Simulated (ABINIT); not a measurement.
## MgH2 (P4_2/mnm): changed settings of a GW run in ABINIT

What do changed inputs do to GW on MgH2 (P4_2/mnm)?

Method: PBE and many-body steps on it, plane waves, in ABINIT 10.8.3.

**1. The starting structure**

It takes space group P4_2/mnm (No. 136, tetragonal). Conventional cell: a = 4.517 Å, b = 4.517 Å, c = 3.020 Å, α = 90.00°, β = 90.00°, γ = 90.00°. Nearest to Mg lie 6 H at 1.95 Å. Nearest to H lie 3 Mg at 1.95 Å. Farther neighbours are not listed.

As a file:

```cif
data_structure
_symmetry_space_group_name_H-M 'P 1'
_symmetry_Int_Tables_number 1
_cell_length_a 4.5168
_cell_length_b 4.5168
_cell_length_c 3.0205
_cell_angle_alpha 90.000
_cell_angle_beta 90.000
_cell_angle_gamma 90.000
_cell_volume 61.62
loop_
_atom_site_label
_atom_site_type_symbol
_atom_site_fract_x
_atom_site_fract_y
_atom_site_fract_z
_atom_site_occupancy
Mg1 Mg 0.00000 0.00000 0.00000 1
Mg2 Mg 0.50000 0.50000 0.50000 1
H3 H 0.30600 0.30600 0.00000 1
H4 H 0.19400 0.80600 0.50000 1
H5 H 0.69400 0.69400 0.00000 1
H6 H 0.80600 0.19400 0.50000 1
```

The cell and positions come from the Crystallography Open Database and are kept as given unless a step says otherwise.

**2. Screening, 4×4×4 mesh, 93 bands, screening to 136.1 eV**

This step: ABINIT 10.8.3; RPA screening on PBE, plane waves, norm-conserving pseudopotentials.

The RPA dielectric matrix is built and inverted for each q.

File run.abi:

```
acell 3*1.0 Angstrom
rprim 
  4.516800000000 0.000000000000 0.000000000000
  0.000000000000 4.516800000000 0.000000000000
  0.000000000000 0.000000000000 3.020500000000
ntypat 2
znucl 12 1
natom 6
typat 1 1 2 2 2 2
xred 
  0.000000000000 0.000000000000 0.000000000000
  0.500000000000 0.500000000000 0.500000000000
  0.306000000000 0.306000000000 0.000000000000
  0.194000000000 0.806000000000 0.500000000000
  0.694000000000 0.694000000000 0.000000000000
  0.806000000000 0.194000000000 0.500000000000
pp_dirpath "pseudos"
pseudos "Mg.upf, H.upf"
ecut 38
ngkpt 4 4 4
nshiftk 1
shiftk 0 0 0
kptopt 1
chksymbreak 0
istwfk *1
occopt 1
irdwfk 1
optdriver 3
nband 93
ecuteps 5
inclvkb 2
awtr 1
symchi 1
indata_prefix "in"
outdata_prefix "out"
tmpdata_prefix "tmp"
```

Run with:

```bash
> OMP_NUM_THREADS=1 mpirun -n 8 abinit run.abi > log
```

The log of the run:

```text
.Version 10.8.3 of ABINIT. v10.8.2 released Aug 2026.

 Symmetries : space group P4_2/m n m (#136); Bravais tP (primitive tetrag.)
[... echo of the input left out ...]
== DATASET  1 ==================================================================
-   mpi_nproc: 8, omp_nthreads: 1 (-1 if OMP is not activated)

--- !DatasetInfo
iteration_state: {dtset: 1, }
dimensions: {natom: 6, nkpt: 18, mband: 93, nsppol: 1, nspinor: 1, nspden: 1, mpw: 4696, }
cutoff_energies: {ecut:  38.0, pawecutdg:  -1.0, }
electrons: {nelect:   2.40000000E+01, charge:   0.00000000E+00, occopt:   1.00000000E+00, tsmear:   1.00000000E-02, }

 SCREENING: Calculation of the susceptibility and dielectric matrices

 Based on a program developped by R.W. Godby, V. Olevano, G. Onida, and L. Reining.
 Incorporated in ABINIT by V. Olevano, G.-M. Rignanese, and M. Torrent.
.Using double precision arithmetic ; gwpc =  8

[... cell and pseudopotentials left out ...]
--------------------------------------------------------------------------------

 ==== K-mesh for the wavefunctions ====
 Number of points in the irreducible wedge :    18
[... list of points left out ...]
 Together with 16 symmetry operations and time-reversal symmetry
 yields    64 points in the full Brillouin Zone.

 ==== Q-mesh for the screening function ====
 Number of points in the irreducible wedge :    18
[... list of points left out ...]
 Together with 16 symmetry operations and time-reversal symmetry
 yields    64 points in the full Brillouin Zone.

 setmesh: FFT mesh size selected  =    36x   36x   24
          total number of points  =        31104

 vcoul_init : cutoff-mode = AUXILIARY_FUNCTION
 q-points for optical limit:   1
     1)      0.000010    0.000020    0.000030

- screening: taking advantage of time-reversal symmetry
- Maximum band index for partially occupied states nbvw = 12
- Remaining bands to be divided among processors   nbcw = 81
- Number of bands treated by each node ~10

 Number of electrons calculated from density =   24.0000; Expected =   24.0000
 average of density, n =  0.057713
 r_s =    1.6053
 omega_plasma =   23.1736 [eV]

 calculating chi0 at frequencies [eV] :
  1    0.000000E+00    0.000000E+00
  2    0.000000E+00    2.317355E+01

--------------------------------------------------------------------------------
  q-point number  1        q = ( 0.000000, 0.000000, 0.000000) [r.l.u.]
--------------------------------------------------------------------------------
[... chi0 elements left out ...]
 For q-point:  0.000010 0.000020 0.000030
  dielectric constant =   3.6527
  dielectric constant without local fields =   4.0541

  Average fulfillment of the sum rule on Im[epsilon] for q-point    1 :     51.05  [%]
[... wings left out ...]
  q-point number  2        q = ( 0.250000, 0.000000, 0.000000) [r.l.u.]
--------------------------------------------------------------------------------
[... chi0 elements left out ...]
  Average fulfillment of the sum rule on Im[epsilon] for q-point    2 :     58.40  [%]

 [... 16 further q-points ...]
```

It took 42 s on 8 MPI ranks of Arm Neoverse V2, shared host; peak memory 2.3 GiB.

Numbers from this step:

- ε∞ with local fields, on this mesh, along the program's q direction: 3.653
- the same without local fields: 4.054
- plasma frequency: 23.17 eV
- plane waves in the screening matrix: 217

Local fields lower ε∞ by 10 %. On a Γ-centred mesh this coarse the value itself is usually too large, while a short band sum pulls it down.

**3. Base**

The self-energy is evaluated for the states that the input lists, and the levels follow from it, in one-shot runs by the linearised quasiparticle equation.

This step: G0W0 on PBE, plane waves, norm-conserving pseudopotentials.

Changes to run.abi since step 2:

```diff
@@ -27,8 +27,21 @@
 irdwfk 1
-optdriver 3
+optdriver 4
 nband 93
+gwcalctyp 0
+ecutsigx 38
+symsigma 1
+nkptgw 4
+kptgw 
+  0.2500000000 0.0000000000 0.0000000000
+  0.5000000000 0.5000000000 0.5000000000
+  0.2500000000 0.2500000000 0.5000000000
+  0.0000000000 0.0000000000 0.0000000000
+bdgw 
+  11 14
+  11 14
+  11 14
+  10 14
 ecuteps 5
-inclvkb 2
-awtr 1
-symchi 1
+irdscr 1
+ppmodel 1
 indata_prefix "in"
```

The log of the run:

```text
.Version 10.8.3 of ABINIT. v10.8.2 released Aug 2026.

 Symmetries : space group P4_2/m n m (#136); Bravais tP (primitive tetrag.)
[... echo of the input left out ...]
== DATASET  1 ==================================================================
-   mpi_nproc: 8, omp_nthreads: 1 (-1 if OMP is not activated)

--- !DatasetInfo
iteration_state: {dtset: 1, }
dimensions: {natom: 6, nkpt: 18, mband: 93, nsppol: 1, nspinor: 1, nspden: 1, mpw: 4696, }
cutoff_energies: {ecut:  38.0, pawecutdg:  -1.0, }
electrons: {nelect:   2.40000000E+01, charge:   0.00000000E+00, occopt:   1.00000000E+00, tsmear:   1.00000000E-02, }

 SIGMA: Calculation of the GW corrections

 Based on a program developped by R.W. Godby, V. Olevano, G. Onida, and L. Reining.
 Incorporated in ABINIT by V. Olevano, G.-M. Rignanese, and M. Torrent.
.Using double precision arithmetic ; gwpc =  8

[... cell and pseudopotentials left out ...]
--------------------------------------------------------------------------------

 ==== K-mesh for the wavefunctions ====
 Number of points in the irreducible wedge :    18
[... list of points left out ...]
 Together with 16 symmetry operations and time-reversal symmetry
 yields    64 points in the full Brillouin Zone.

 ==== Q-mesh for screening function ====
 Number of points in the irreducible wedge :    18
[... list of points left out ...]
 Together with 16 symmetry operations and time-reversal symmetry
 yields    64 points in the full Brillouin Zone.

 vcoul_init : cutoff-mode = AUXILIARY_FUNCTION
 q-points for optical limit:   1
     1)      0.000010    0.000020    0.000030
 setmesh: FFT mesh size selected  =    48x   48x   32
          total number of points  =        73728

 Number of electrons calculated from density =   24.0000; Expected =   24.0000
 average of density, n =  0.057713
 r_s =    1.6053
 omega_plasma =   23.1736 [eV]

 === KS Band Gaps ===
  >>>> For spin  1
   Minimum direct gap =   4.6658 [eV], located at k-point      :   0.2500  0.2500  0.5000
   Fundamental gap    =   3.8953 [eV], Top of valence bands at :   0.2500  0.0000  0.0000
                                       Bottom of conduction at :   0.5000  0.5000  0.5000
 SIGMA fundamental parameters:
 PLASMON POLE MODEL  1
 number of plane-waves for SigmaX                 4651
 number of plane-waves for SigmaC and W            217
 number of plane-waves for wavefunctions          4651
 number of bands                                    93
 number of independent spin polarizations            1
 number of spinorial components                      1
 number of k-points in IBZ                          18
 number of q-points in IBZ                          18
 number of symmetry operations                      16
 number of k-points in BZ                           64
 number of q-points in BZ                           64
 number of frequencies for dSigma/dE                 9
 frequency step for dSigma/dE [eV]                0.25
 number of omega for Sigma on real axis              0
 max omega for Sigma on real axis  [eV]           0.00
 zcut for avoiding poles [eV]                     0.10

 EPSILON^-1 parameters (SCR file):
 dimension of the eps^-1 matrix on file            217
 dimension of the eps^-1 matrix used               217
 number of plane-waves for wavefunctions          4651
 number of bands                                    93
 number of q-points in IBZ                          18
 number of frequencies                               2
 number of real frequencies                          1
 number of imag frequencies                          1

 matrix elements of self-energy operator (all in [eV])

 Perturbative Calculation

--- !SelfEnergy_ee
iteration_state: {dtset: 1, }
kpoint     : [   0.250,    0.000,    0.000, ]
spin       : 1
KS_gap     :    4.798
QP_gap     :    6.706
Delta_QP_KS:    1.908
data: !SigmaeeData |
     Band     E0 <VxcDFT>   SigX SigC(E0)      Z dSigC/dE  Sig(E)    E-E0       E
       11  -0.710 -11.185 -15.060   2.174   0.775  -0.290 -12.504  -1.319  -2.028
       12   0.402 -11.630 -15.054   1.882   0.782  -0.279 -12.836  -1.206  -0.804
       13   5.200  -8.565  -4.388  -3.322   0.822  -0.216  -7.862   0.703   5.902
       14   6.926  -8.266  -3.848  -3.575   0.816  -0.226  -7.579   0.687   7.613

--- !SelfEnergy_ee
iteration_state: {dtset: 1, }
kpoint     : [   0.500,    0.500,    0.500, ]
spin       : 1
KS_gap     :    4.769
QP_gap     :    6.875
Delta_QP_KS:    2.105
data: !SigmaeeData |
     Band     E0 <VxcDFT>   SigX SigC(E0)      Z dSigC/dE  Sig(E)    E-E0       E
       11  -0.472 -11.049 -14.865   2.110   0.777  -0.287 -12.375  -1.326  -1.798
       12  -0.472 -11.049 -14.865   2.110   0.777  -0.287 -12.375  -1.326  -1.798
[...]
--- !SelfEnergy_ee
iteration_state: {dtset: 1, }
kpoint     : [   0.250,    0.250,    0.500, ]
spin       : 1
KS_gap     :    4.666
QP_gap     :    6.706
Delta_QP_KS:    2.040
data: !SigmaeeData |
     Band     E0 <VxcDFT>   SigX SigC(E0)      Z dSigC/dE  Sig(E)    E-E0       E
[...]
--- !SelfEnergy_ee
iteration_state: {dtset: 1, }
kpoint     : [   0.000,    0.000,    0.000, ]
spin       : 1
KS_gap     :    5.246
QP_gap     :    6.867
Delta_QP_KS:    1.621
data: !SigmaeeData |
     Band     E0 <VxcDFT>   SigX SigC(E0)      Z dSigC/dE  Sig(E)    E-E0       E
[...]
12  -0.039 -11.484 -14.821   1.859   0.781  -0.281 -12.638  -1.154  -1.193
       13   5.207  -6.816  -2.910  -3.343   0.829  -0.206  -6.350   0.467   5.674
       14   5.547  -9.978  -5.729  -3.259   0.814  -0.228  -9.172   0.805   6.353

== END DATASET(S) ==============================================================
================================================================================

 -outvars: echo values of variables after computation  --------
           etotal      0.0000000000E+00
            nband          93
             nkpt          18
          spgroup         136
 [... the other variables as echoed above ...]

 Calculation completed.
```

Run time: 13 s. Hardware: 8 MPI ranks; peak memory 2 GiB; 1.7 min of CPU time.

Numbers from this step:

| Quantity | Value |
| --- | --- |
| G0W0 gap on the mesh | 5.881 eV |
| starting gap on the mesh | 3.895 eV |
| k of the valence top | 0.25, 0, 0 |
| k of the conduction bottom | 0.5, 0.5, 0.5 |
| Z at the valence top | 0.782 |
| Z at the conduction bottom | 0.821 |
| least direct G0W0 gap on the computed points | 6.706 eV |

The gap on the mesh goes from 3.90 eV to 5.88 eV, a correction of +1.99 eV.

**4. Fewer bands in the self-energy**

Changes to run.abi since step 3:

```diff
@@ -28,3 +28,3 @@
 optdriver 4
-nband 93
+nband 18
 gwcalctyp 0
```

The log of the run:

```text
.Version 10.8.3 of ABINIT. v10.8.2 released Aug 2026.

 Symmetries : space group P4_2/m n m (#136); Bravais tP (primitive tetrag.)
[... echo of the input left out ...]
== DATASET  1 ==================================================================
-   mpi_nproc: 8, omp_nthreads: 1 (-1 if OMP is not activated)

--- !DatasetInfo
iteration_state: {dtset: 1, }
dimensions: {natom: 6, nkpt: 18, mband: 18, nsppol: 1, nspinor: 1, nspden: 1, mpw: 4696, }
cutoff_energies: {ecut:  38.0, pawecutdg:  -1.0, }
electrons: {nelect:   2.40000000E+01, charge:   0.00000000E+00, occopt:   1.00000000E+00, tsmear:   1.00000000E-02, }

 SIGMA: Calculation of the GW corrections

 Based on a program developped by R.W. Godby, V. Olevano, G. Onida, and L. Reining.
 Incorporated in ABINIT by V. Olevano, G.-M. Rignanese, and M. Torrent.
.Using double precision arithmetic ; gwpc =  8

[... cell and pseudopotentials left out ...]
--------------------------------------------------------------------------------

 ==== K-mesh for the wavefunctions ====
 Number of points in the irreducible wedge :    18
[... list of points left out ...]
 Together with 16 symmetry operations and time-reversal symmetry
 yields    64 points in the full Brillouin Zone.

 ==== Q-mesh for screening function ====
 Number of points in the irreducible wedge :    18
[... list of points left out ...]
 Together with 16 symmetry operations and time-reversal symmetry
 yields    64 points in the full Brillouin Zone.

 vcoul_init : cutoff-mode = AUXILIARY_FUNCTION
 q-points for optical limit:   1
     1)      0.000010    0.000020    0.000030
 setmesh: FFT mesh size selected  =    48x   48x   32
          total number of points  =        73728

 Number of electrons calculated from density =   24.0000; Expected =   24.0000
[...]
matrix elements of self-energy operator (all in [eV])

 Perturbative Calculation

--- !SelfEnergy_ee
iteration_state: {dtset: 1, }
kpoint     : [   0.250,    0.000,    0.000, ]
spin       : 1
KS_gap     :    4.798
QP_gap     :    6.828
Delta_QP_KS:    2.030
data: !SigmaeeData |
     Band     E0 <VxcDFT>   SigX SigC(E0)      Z dSigC/dE  Sig(E)    E-E0       E
       11  -0.710 -11.185 -15.060   3.291   0.790  -0.266 -11.646  -0.461  -1.171
       12   0.402 -11.630 -15.054   3.150   0.799  -0.251 -11.849  -0.219   0.183
       13   5.200  -8.565  -4.388  -2.040   0.848  -0.180  -6.754   1.811   7.011
[...]
--- !SelfEnergy_ee
iteration_state: {dtset: 1, }
kpoint     : [   0.500,    0.500,    0.500, ]
spin       : 1
KS_gap     :    4.769
QP_gap     :    7.024
Delta_QP_KS:    2.255
data: !SigmaeeData |
     Band     E0 <VxcDFT>   SigX SigC(E0)      Z dSigC/dE  Sig(E)    E-E0       E
[...]
--- !SelfEnergy_ee
iteration_state: {dtset: 1, }
kpoint     : [   0.250,    0.250,    0.500, ]
spin       : 1
KS_gap     :    4.666
QP_gap     :    6.819
Delta_QP_KS:    2.154
data: !SigmaeeData |
     Band     E0 <VxcDFT>   SigX SigC(E0)      Z dSigC/dE  Sig(E)    E-E0       E
[...]
--- !SelfEnergy_ee
iteration_state: {dtset: 1, }
kpoint     : [   0.000,    0.000,    0.000, ]
spin       : 1
KS_gap     :    5.246
QP_gap     :    6.886
Delta_QP_KS:    1.640
data: !SigmaeeData |
     Band     E0 <VxcDFT>   SigX SigC(E0)      Z dSigC/dE  Sig(E)    E-E0       E
[...]
13   5.207  -6.816  -2.910  -2.222   0.852  -0.173  -5.381   1.436   6.643
       14   5.547  -9.978  -5.729  -1.785   0.842  -0.187  -7.903   2.075   7.623

== END DATASET(S) ==============================================================
================================================================================

 -outvars: echo values of variables after computation  --------
           etotal      0.0000000000E+00
            nband          18
             nkpt          18
          spgroup         136
 [... the other variables as echoed above ...]

 Calculation completed.
```

Run time: 5 s. Hardware: 8 MPI ranks; peak memory 1.6 GiB.

Numbers from this step:

* G0W0 gap on the mesh: 5.933 eV
* starting gap on the mesh: 3.895 eV
* k of the valence top: 0.25, 0, 0
* k of the conduction bottom: 0.5, 0.5, 0.5
* Z at the valence top: 0.799
* Z at the conduction bottom: 0.844
* least direct G0W0 gap on the computed points: 6.819 eV

**5. No symmetry in the self-energy**

Changes to run.abi since step 4:

```diff
@@ -28,6 +28,6 @@
 optdriver 4
-nband 18
+nband 93
 gwcalctyp 0
 ecutsigx 38
-symsigma 1
+symsigma 0
 nkptgw 4
```

The log of the run:

```text
.Version 10.8.3 of ABINIT. v10.8.2 released Aug 2026.

 Symmetries : space group P4_2/m n m (#136); Bravais tP (primitive tetrag.)
[... echo of the input left out ...]
== DATASET  1 ==================================================================
-   mpi_nproc: 8, omp_nthreads: 1 (-1 if OMP is not activated)

--- !DatasetInfo
iteration_state: {dtset: 1, }
dimensions: {natom: 6, nkpt: 18, mband: 93, nsppol: 1, nspinor: 1, nspden: 1, mpw: 4696, }
cutoff_energies: {ecut:  38.0, pawecutdg:  -1.0, }
[...]
Band     E0 <VxcDFT>   SigX SigC(E0)      Z dSigC/dE  Sig(E)    E-E0       E
[...]
13   5.207  -6.816  -2.910  -3.343   0.829  -0.206  -6.350   0.467   5.674
       14   5.547  -9.978  -5.729  -3.259   0.814  -0.228  -9.172   0.805   6.353

== END DATASET(S) ==============================================================
================================================================================

 -outvars: echo values of variables after computation  --------
           etotal      0.0000000000E+00
            nband          93
             nkpt          18
          spgroup         136
 [... the other variables as echoed above ...]

 Calculation completed.
```

Wall time 30 s (8 MPI ranks); peak memory 2 GiB.

Numbers from this step:

* G0W0 gap on the mesh: 5.881 eV
* starting gap on the mesh: 3.895 eV
* k of the valence top: 0.25, 0, 0
* k of the conduction bottom: 0.5, 0.5, 0.5
* least direct G0W0 gap on the computed points: 6.706 eV

Against G0W0 in ABINIT (4×4×4 mesh, 93 bands, screening to 136.1 eV, Godby-Needs plasmon pole), the gap moves by +0.000 eV.

(Part 1 of 2 ends here.)

[Paths, hosts, dates, memory and timing lines, banners, echoed tables and standing remarks are left out of the program output.]

[Logs are printed without paths, hosts, clocks, repeated set-up lines and the standing remarks that a program may print on its own settings, such as how far it seeks lower states.]

[Runs of the session that timed out or met a known fault of the program may be left out.]

[Hosts, paths, dates, database ids (printed as entryN), source tags and the programs' standing remarks are cut or masked in the printed files.]

[G0W0 gaps are taken among the corrected bands and points alone; a level outside them can change the order at an edge.]

[Where the unnamed code stands beside ABINIT at settings called matched, ABINIT's density can come from a denser mesh and the files from another edition; pairs whose starting gaps differed by over 0.03 eV were left out, so agreement reads better than it is.]
